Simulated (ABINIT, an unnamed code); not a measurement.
**SrCd2P2 (P-3m1): one start, several treatments of the self-energy**

Wanted: the gap of SrCd2P2 (P-3m1) under several approximations, with cost.

Calculated with ABINIT 10.8.3; LDA and many-body steps on it, plane waves.

### Step 1. The structure

Symmetry: P-3m1, No. 164, trigonal system. Conventional cell: a = 4.360 Å, b = 4.360 Å, c = 7.312 Å, α = 90.00°, β = 90.00°, γ = 120.00°. Nearest to Sr lie 6 P at 3.13 Å. Nearest to Cd lie 4 P at 2.64 to 2.78 Å. Nearest to P lie 4 Cd at 2.64 to 2.78 Å and 3 Sr at 3.13 Å. Farther neighbours are not listed.

The cell and positions are those that the Materials Project relaxed with its own functionals (PBE, PBE+U or r2SCAN), kept fixed.

### Step 2. Empty states on the mesh, 3×3×2 mesh, 333 bands

This step: ABINIT 10.8.3; DFT, LDA, plane waves, norm-conserving pseudopotentials.

The sums over transitions need many empty states on a uniform mesh; this step solves for them.

Input file run.abi:

```
acell 3*1.0 Angstrom
rprim 
  4.359522220972 0.000000000007 0.000000000000
  -2.179761110492 3.775456991721 0.000000000000
  0.000000000000 0.000000000000 7.311534070000
ntypat 3
znucl 38 48 15
natom 5
typat 1 2 2 3 3
xred 
  0.000000000000 0.000000000000 0.000000000000
  0.333333333333 0.666666666667 0.634871280000
  0.666666666667 0.333333333333 0.365128720000
  0.666666666667 0.333333333333 0.745674790000
  0.333333333333 0.666666666667 0.254325210000
pp_dirpath "pseudos"
pseudos "Sr.upf, Cd.upf, P.upf"
ecut 47
ngkpt 3 3 2
nshiftk 1
shiftk 0 0 0
kptopt 1
chksymbreak 0
iscf -2
irdden 1
istwfk *1
nband 333
nbdbuf 30
tolwfr 1e-09
nstep 60
prtvol 0
indata_prefix "in"
outdata_prefix "out"
tmpdata_prefix "tmp"
```

The run is started by

```
> OMP_NUM_THREADS=1 mpirun -n 6 abinit run.abi > log
```

Numbers of over 12 decimals in the logs are rounded to 6 here.

Log:

```text
.Version 10.8.3 of ABINIT. v10.8.2 released Aug 2026.

 Symmetries : space group P-3 m 1 (#164); Bravais hP (primitive hexag.)
[... echo of the input left out ...]
== DATASET  1 ==================================================================
-   mpi_nproc: 6, omp_nthreads: 1 (-1 if OMP is not activated)

--- !DatasetInfo
iteration_state: {dtset: 1, }
dimensions: {natom: 5, nkpt: 6, mband: 333, nsppol: 1, nspinor: 1, nspden: 1, mpw: 12546, }
cutoff_energies: {ecut:  47.0, pawecutdg:  -1.0, }
[...]
3.61736    3.62027    3.62027    3.62387    3.63691    3.63691    3.68397    3.68397
   3.68695    3.68843    3.69550    3.70186    3.71792    3.72192    3.72200    3.72491
   3.73056    3.73058    3.77042    3.77205    3.77314
 prteigrs : prtvol=0 or 1, do not print more k-points.

== END DATASET(S) ==============================================================
================================================================================

 -outvars: echo values of variables after computation  --------
            nband         333
             nkpt           6
          spgroup         164
 [... the other variables as echoed above ...]

 Calculation completed.
```

Wall time 7.2 min (6 MPI ranks of Intel Xeon at 2.60GHz (Ice Lake), shared host); peak memory 1 GiB; 43 min of CPU time.

Numbers from this step:

| Property | Result |
| --- | --- |
| gap | 0.5089 eV |
| k of the valence top | 0, 0, 0 |
| k of the conduction bottom | 0, 0, 0 |
| least direct gap | 0.5089 eV |
| k points computed | 6 |
| lowest point of the top converged band, above the valence top | 88.0857 eV |

On this mesh the gap is 0.509 eV.

The density comes from a self-consistent run that is not shown.

### Step 3. Screening, 3×3×2 mesh, 141 bands, screening to 141.5 eV

The RPA dielectric matrix is built and inverted for each q.

This step: RPA screening on LDA, plane waves, norm-conserving pseudopotentials.

run.abi, as its differences from that of step 2:

```diff
@@ -23,10 +23,11 @@
 chksymbreak 0
-iscf -2
-irdden 1
 istwfk *1
-nband 333
-nbdbuf 30
-tolwfr 1e-09
-nstep 60
-prtvol 0
+occopt 1
+irdwfk 1
+optdriver 3
+nband 141
+ecuteps 5.2
+inclvkb 2
+awtr 1
+symchi 1
 indata_prefix "in"
```

The run is started by

```
> OMP_NUM_THREADS=1 mpirun -n 8 abinit run.abi > log
```

Log:

```text
.Version 10.8.3 of ABINIT. v10.8.2 released Aug 2026.

 Symmetries : space group P-3 m 1 (#164); Bravais hP (primitive hexag.)
[... echo of the input left out ...]
== DATASET  1 ==================================================================
-   mpi_nproc: 8, omp_nthreads: 1 (-1 if OMP is not activated)

--- !DatasetInfo
iteration_state: {dtset: 1, }
dimensions: {natom: 5, nkpt: 6, mband: 141, nsppol: 1, nspinor: 1, nspden: 1, mpw: 12546, }
cutoff_energies: {ecut:  47.0, pawecutdg:  -1.0, }
electrons: {nelect:   6.00000000E+01, charge:   0.00000000E+00, occopt:   1.00000000E+00, tsmear:   1.00000000E-02, }

 SCREENING: Calculation of the susceptibility and dielectric matrices

 Based on a program developped by R.W. Godby, V. Olevano, G. Onida, and L. Reining.
 Incorporated in ABINIT by V. Olevano, G.-M. Rignanese, and M. Torrent.
.Using double precision arithmetic ; gwpc =  8

[... cell and pseudopotentials left out ...]
--------------------------------------------------------------------------------

 ==== K-mesh for the wavefunctions ====
 Number of points in the irreducible wedge :     6
[... list of points left out ...]
 Together with 12 symmetry operations and time-reversal symmetry
 yields    18 points in the full Brillouin Zone.

 ==== Q-mesh for the screening function ====
 Number of points in the irreducible wedge :     6
[... list of points left out ...]
 Together with 12 symmetry operations and time-reversal symmetry
 yields    18 points in the full Brillouin Zone.

 setmesh: FFT mesh size selected  =    30x   30x   60
          total number of points  =        54000

 vcoul_init : cutoff-mode = AUXILIARY_FUNCTION
 q-points for optical limit:   1
     1)      0.000010    0.000020    0.000030

- screening: taking advantage of time-reversal symmetry
- Maximum band index for partially occupied states nbvw = 30
- Remaining bands to be divided among processors   nbcw = 111
- Number of bands treated by each node ~13

 Number of electrons calculated from density =   60.0000; Expected =   60.0000
 average of density, n =  0.073882
 r_s =    1.4784
 omega_plasma =   26.2195 [eV]

 calculating chi0 at frequencies [eV] :
  1    0.000000E+00    0.000000E+00
  2    0.000000E+00    2.621950E+01

--------------------------------------------------------------------------------
  q-point number  1        q = ( 0.000000, 0.000000, 0.000000) [r.l.u.]
--------------------------------------------------------------------------------
[... chi0 elements left out ...]
 For q-point:  0.000010 0.000020 0.000030
  dielectric constant =  96.2407
  dielectric constant without local fields = 104.1342

  Average fulfillment of the sum rule on Im[epsilon] for q-point    1 :     52.73  [%]
[... wings left out ...]
  q-point number  2        q = ( 0.333333, 0.000000, 0.000000) [r.l.u.]
--------------------------------------------------------------------------------
[... chi0 elements left out ...]
  Average fulfillment of the sum rule on Im[epsilon] for q-point    2 :     57.05  [%]

 [... 4 further q-points ...]
```

It took 69 s on 8 MPI ranks; peak memory 3.4 GiB.

This step gave:

- ε∞ with local fields, on this mesh, along the program's q direction: 96.24
- the same without local fields: 104.1
- plasma frequency: 26.22 eV
- plane waves in the screening matrix: 465

Local fields lower ε∞ by 8 %. The value itself is an artefact of the mesh, where one narrow direct gap carries too much weight.

### Step 4. G0W0, Godby-Needs plasmon pole

The self-energy is evaluated for the states that the input lists, and the levels follow from it, in one-shot runs by the linearised quasiparticle equation.

This step: G0W0 on LDA, plane waves, norm-conserving pseudopotentials.

run.abi, as its differences from that of step 3:

```diff
@@ -26,8 +26,15 @@
 irdwfk 1
-optdriver 3
+optdriver 4
 nband 141
+gwcalctyp 0
+ecutsigx 47
+symsigma 1
+nkptgw 1
+kptgw 
+  0.0000000000 0.0000000000 0.0000000000
+bdgw 
+  29 32
 ecuteps 5.2
-inclvkb 2
-awtr 1
-symchi 1
+irdscr 1
+ppmodel 1
 indata_prefix "in"
```

Log:

```text
.Version 10.8.3 of ABINIT. v10.8.2 released Aug 2026.

 Symmetries : space group P-3 m 1 (#164); Bravais hP (primitive hexag.)
[... echo of the input left out ...]
== DATASET  1 ==================================================================
-   mpi_nproc: 8, omp_nthreads: 1 (-1 if OMP is not activated)

--- !DatasetInfo
iteration_state: {dtset: 1, }
dimensions: {natom: 5, nkpt: 6, mband: 141, nsppol: 1, nspinor: 1, nspden: 1, mpw: 12546, }
cutoff_energies: {ecut:  47.0, pawecutdg:  -1.0, }
electrons: {nelect:   6.00000000E+01, charge:   0.00000000E+00, occopt:   1.00000000E+00, tsmear:   1.00000000E-02, }

 SIGMA: Calculation of the GW corrections

 Based on a program developped by R.W. Godby, V. Olevano, G. Onida, and L. Reining.
 Incorporated in ABINIT by V. Olevano, G.-M. Rignanese, and M. Torrent.
.Using double precision arithmetic ; gwpc =  8

[... cell and pseudopotentials left out ...]
--------------------------------------------------------------------------------

 ==== K-mesh for the wavefunctions ====
 Number of points in the irreducible wedge :     6
[... list of points left out ...]
 Together with 12 symmetry operations and time-reversal symmetry
 yields    18 points in the full Brillouin Zone.

 ==== Q-mesh for screening function ====
 Number of points in the irreducible wedge :     6
[... list of points left out ...]
 Together with 12 symmetry operations and time-reversal symmetry
 yields    18 points in the full Brillouin Zone.

 vcoul_init : cutoff-mode = AUXILIARY_FUNCTION
 q-points for optical limit:   1
     1)      0.000010    0.000020    0.000030
 setmesh: FFT mesh size selected  =    45x   45x   90
          total number of points  =       182250

 Number of electrons calculated from density =   60.0000; Expected =   60.0000
 average of density, n =  0.073882
 r_s =    1.4784
 omega_plasma =   26.2195 [eV]

 === KS Band Gaps ===
  >>>> For spin  1
   Minimum direct gap =   0.5089 [eV], located at k-point      :   0.0000  0.0000  0.0000
   Fundamental gap    =   0.5089 [eV], Top of valence bands at :   0.0000  0.0000  0.0000
                                       Bottom of conduction at :   0.0000  0.0000  0.0000
 SIGMA fundamental parameters:
 PLASMON POLE MODEL  1
 number of plane-waves for SigmaX                12505
 number of plane-waves for SigmaC and W            465
 number of plane-waves for wavefunctions         12505
 number of bands                                   141
 number of independent spin polarizations            1
 number of spinorial components                      1
 number of k-points in IBZ                           6
 number of q-points in IBZ                           6
 number of symmetry operations                      12
 number of k-points in BZ                           18
 number of q-points in BZ                           18
 number of frequencies for dSigma/dE                 9
 frequency step for dSigma/dE [eV]                0.25
 number of omega for Sigma on real axis              0
 max omega for Sigma on real axis  [eV]           0.00
 zcut for avoiding poles [eV]                     0.10

 EPSILON^-1 parameters (SCR file):
 dimension of the eps^-1 matrix on file            465
 dimension of the eps^-1 matrix used               465
 number of plane-waves for wavefunctions         12505
 number of bands                                   141
 number of q-points in IBZ                           6
 number of frequencies                               2
 number of real frequencies                          1
 number of imag frequencies                          1

 matrix elements of self-energy operator (all in [eV])

 Perturbative Calculation

--- !SelfEnergy_ee
iteration_state: {dtset: 1, }
kpoint     : [   0.000,    0.000,    0.000, ]
spin       : 1
KS_gap     :    0.509
QP_gap     :    1.187
Delta_QP_KS:    0.678
data: !SigmaeeData |
     Band     E0 <VxcDFT>   SigX SigC(E0)      Z dSigC/dE  Sig(E)    E-E0       E
       29   6.796 -13.067 -14.871   1.562   0.778  -0.286 -13.255  -0.188   6.608
       30   6.796 -13.067 -14.871   1.562   0.778  -0.286 -13.255  -0.188   6.608
       31   7.305 -10.816  -6.518  -3.681   0.794  -0.259 -10.326   0.489   7.794
       32   7.520 -12.469  -8.044  -3.481   0.794  -0.259 -11.720   0.750   8.270

== END DATASET(S) ==============================================================
================================================================================

 -outvars: echo values of variables after computation  --------
           etotal      0.0000000000E+00
            nband         141
             nkpt           6
          spgroup         164
 [... the other variables as echoed above ...]

 Calculation completed.
```

It took 9.8 s on 8 MPI ranks; peak memory 2.5 GiB; 76 s of CPU time.

This step gave:

| Property | Result |
| --- | --- |
| G0W0 gap on the points computed | 1.186 eV |
| starting gap on the mesh | 0.5089 eV |
| k of the valence top | 0, 0, 0 |
| k of the conduction bottom | 0, 0, 0 |
| Z at the valence top | 0.778 |
| Z at the conduction bottom | 0.794 |
| least direct G0W0 gap on the computed points | 1.186 eV |

The gap on the mesh goes from 0.51 eV to 1.19 eV, a correction of +0.68 eV.

### Step 5. G0W0, von der Linden-Horsch plasmon pole

run.abi, as its differences from that of step 4:

```diff
@@ -38,3 +38,3 @@
 irdscr 1
-ppmodel 1
+ppmodel 3
 indata_prefix "in"
```

Log:

```text
.Version 10.8.3 of ABINIT. v10.8.2 released Aug 2026.

 Symmetries : space group P-3 m 1 (#164); Bravais hP (primitive hexag.)
[... echo of the input left out ...]
== DATASET  1 ==================================================================
-   mpi_nproc: 8, omp_nthreads: 1 (-1 if OMP is not activated)

--- !DatasetInfo
iteration_state: {dtset: 1, }
dimensions: {natom: 5, nkpt: 6, mband: 141, nsppol: 1, nspinor: 1, nspden: 1, mpw: 12546, }
cutoff_energies: {ecut:  47.0, pawecutdg:  -1.0, }
electrons: {nelect:   6.00000000E+01, charge:   0.00000000E+00, occopt:   1.00000000E+00, tsmear:   1.00000000E-02, }

 SIGMA: Calculation of the GW corrections

 Based on a program developped by R.W. Godby, V. Olevano, G. Onida, and L. Reining.
 Incorporated in ABINIT by V. Olevano, G.-M. Rignanese, and M. Torrent.
.Using double precision arithmetic ; gwpc =  8

[... cell and pseudopotentials left out ...]
--------------------------------------------------------------------------------

 ==== K-mesh for the wavefunctions ====
 Number of points in the irreducible wedge :     6
[... list of points left out ...]
 Together with 12 symmetry operations and time-reversal symmetry
 yields    18 points in the full Brillouin Zone.

 ==== Q-mesh for screening function ====
 Number of points in the irreducible wedge :     6
[... list of points left out ...]
 Together with 12 symmetry operations and time-reversal symmetry
 yields    18 points in the full Brillouin Zone.

 vcoul_init : cutoff-mode = AUXILIARY_FUNCTION
 q-points for optical limit:   1
     1)      0.000010    0.000020    0.000030
 setmesh: FFT mesh size selected  =    45x   45x   90
          total number of points  =       182250

 Number of electrons calculated from density =   60.0000; Expected =   60.0000
[...]
number of k-points in IBZ                           6
 number of q-points in IBZ                           6
 number of symmetry operations                      12
 number of k-points in BZ                           18
 number of q-points in BZ                           18
 number of frequencies for dSigma/dE                 9
 frequency step for dSigma/dE [eV]                0.25
 number of omega for Sigma on real axis              0
 max omega for Sigma on real axis  [eV]           0.00
 zcut for avoiding poles [eV]                     0.10

 EPSILON^-1 parameters (SCR file):
 dimension of the eps^-1 matrix on file            465
 dimension of the eps^-1 matrix used               465
 number of plane-waves for wavefunctions         12505
 number of bands                                   141
 number of q-points in IBZ                           6
 number of frequencies                               2
 number of real frequencies                          1
 number of imag frequencies                          1

 matrix elements of self-energy operator (all in [eV])

 Perturbative Calculation

--- !SelfEnergy_ee
iteration_state: {dtset: 1, }
kpoint     : [   0.000,    0.000,    0.000, ]
spin       : 1
KS_gap     :    0.509
QP_gap     :    1.154
Delta_QP_KS:    0.645
data: !SigmaeeData |
     Band     E0 <VxcDFT>   SigX SigC(E0)      Z dSigC/dE  Sig(E)    E-E0       E
       29   6.796 -13.067 -14.871   1.233   0.832  -0.201 -13.542  -0.475   6.321
       30   6.796 -13.067 -14.871   1.233   0.832  -0.201 -13.542  -0.475   6.321
       31   7.305 -10.816  -6.518  -4.098   0.850  -0.177 -10.646   0.170   7.475
       32   7.520 -12.469  -8.044  -3.879   0.852  -0.174 -12.004   0.466   7.986

== END DATASET(S) ==============================================================
================================================================================

 -outvars: echo values of variables after computation  --------
           etotal      0.0000000000E+00
            nband         141
             nkpt           6
          spgroup         164
 [... the other variables as echoed above ...]

 Calculation completed.
```

Wall time 12 s (8 MPI ranks); peak memory 2.2 GiB; 92 s of CPU time.

This step gave:

```yaml
g0w0_gap_on_the_points_computed: 1.154 eV
starting_gap_on_the_mesh: 0.5089 eV
k_of_the_valence_top: 0, 0, 0
k_of_the_conduction_bottom: 0, 0, 0
z_at_the_valence_top: 0.832
z_at_the_conduction_bottom: 0.85
least_direct_g0w0_gap_on_the_computed_points: 1.154 eV
```

Against G0W0 in ABINIT (3×3×2 mesh, 141 bands, screening to 141.5 eV, Godby-Needs plasmon pole), the gap moves by −0.032 eV.

[end of part 1 of 2]

[Paths, hosts, dates, memory and timing lines, banners, echoed tables and standing remarks are left out of the program output.]

[Logs are printed without paths, hosts, clocks, repeated set-up lines and the standing remarks that a program may print on its own settings, such as how far it seeks lower states.]

[Runs of the session that timed out or met a known fault of the program may be left out.]

[Hosts, paths, dates, database ids (printed as entryN), source tags and the programs' standing remarks are cut or masked in the printed files.]

[G0W0 gaps are taken among the corrected bands and points alone; a level outside them can change the order at an edge.]

[Where the unnamed code stands beside ABINIT at settings called matched, ABINIT's density can come from a denser mesh and the files from another edition; pairs whose starting gaps differed by over 0.03 eV were left out, so agreement reads better than it is.]
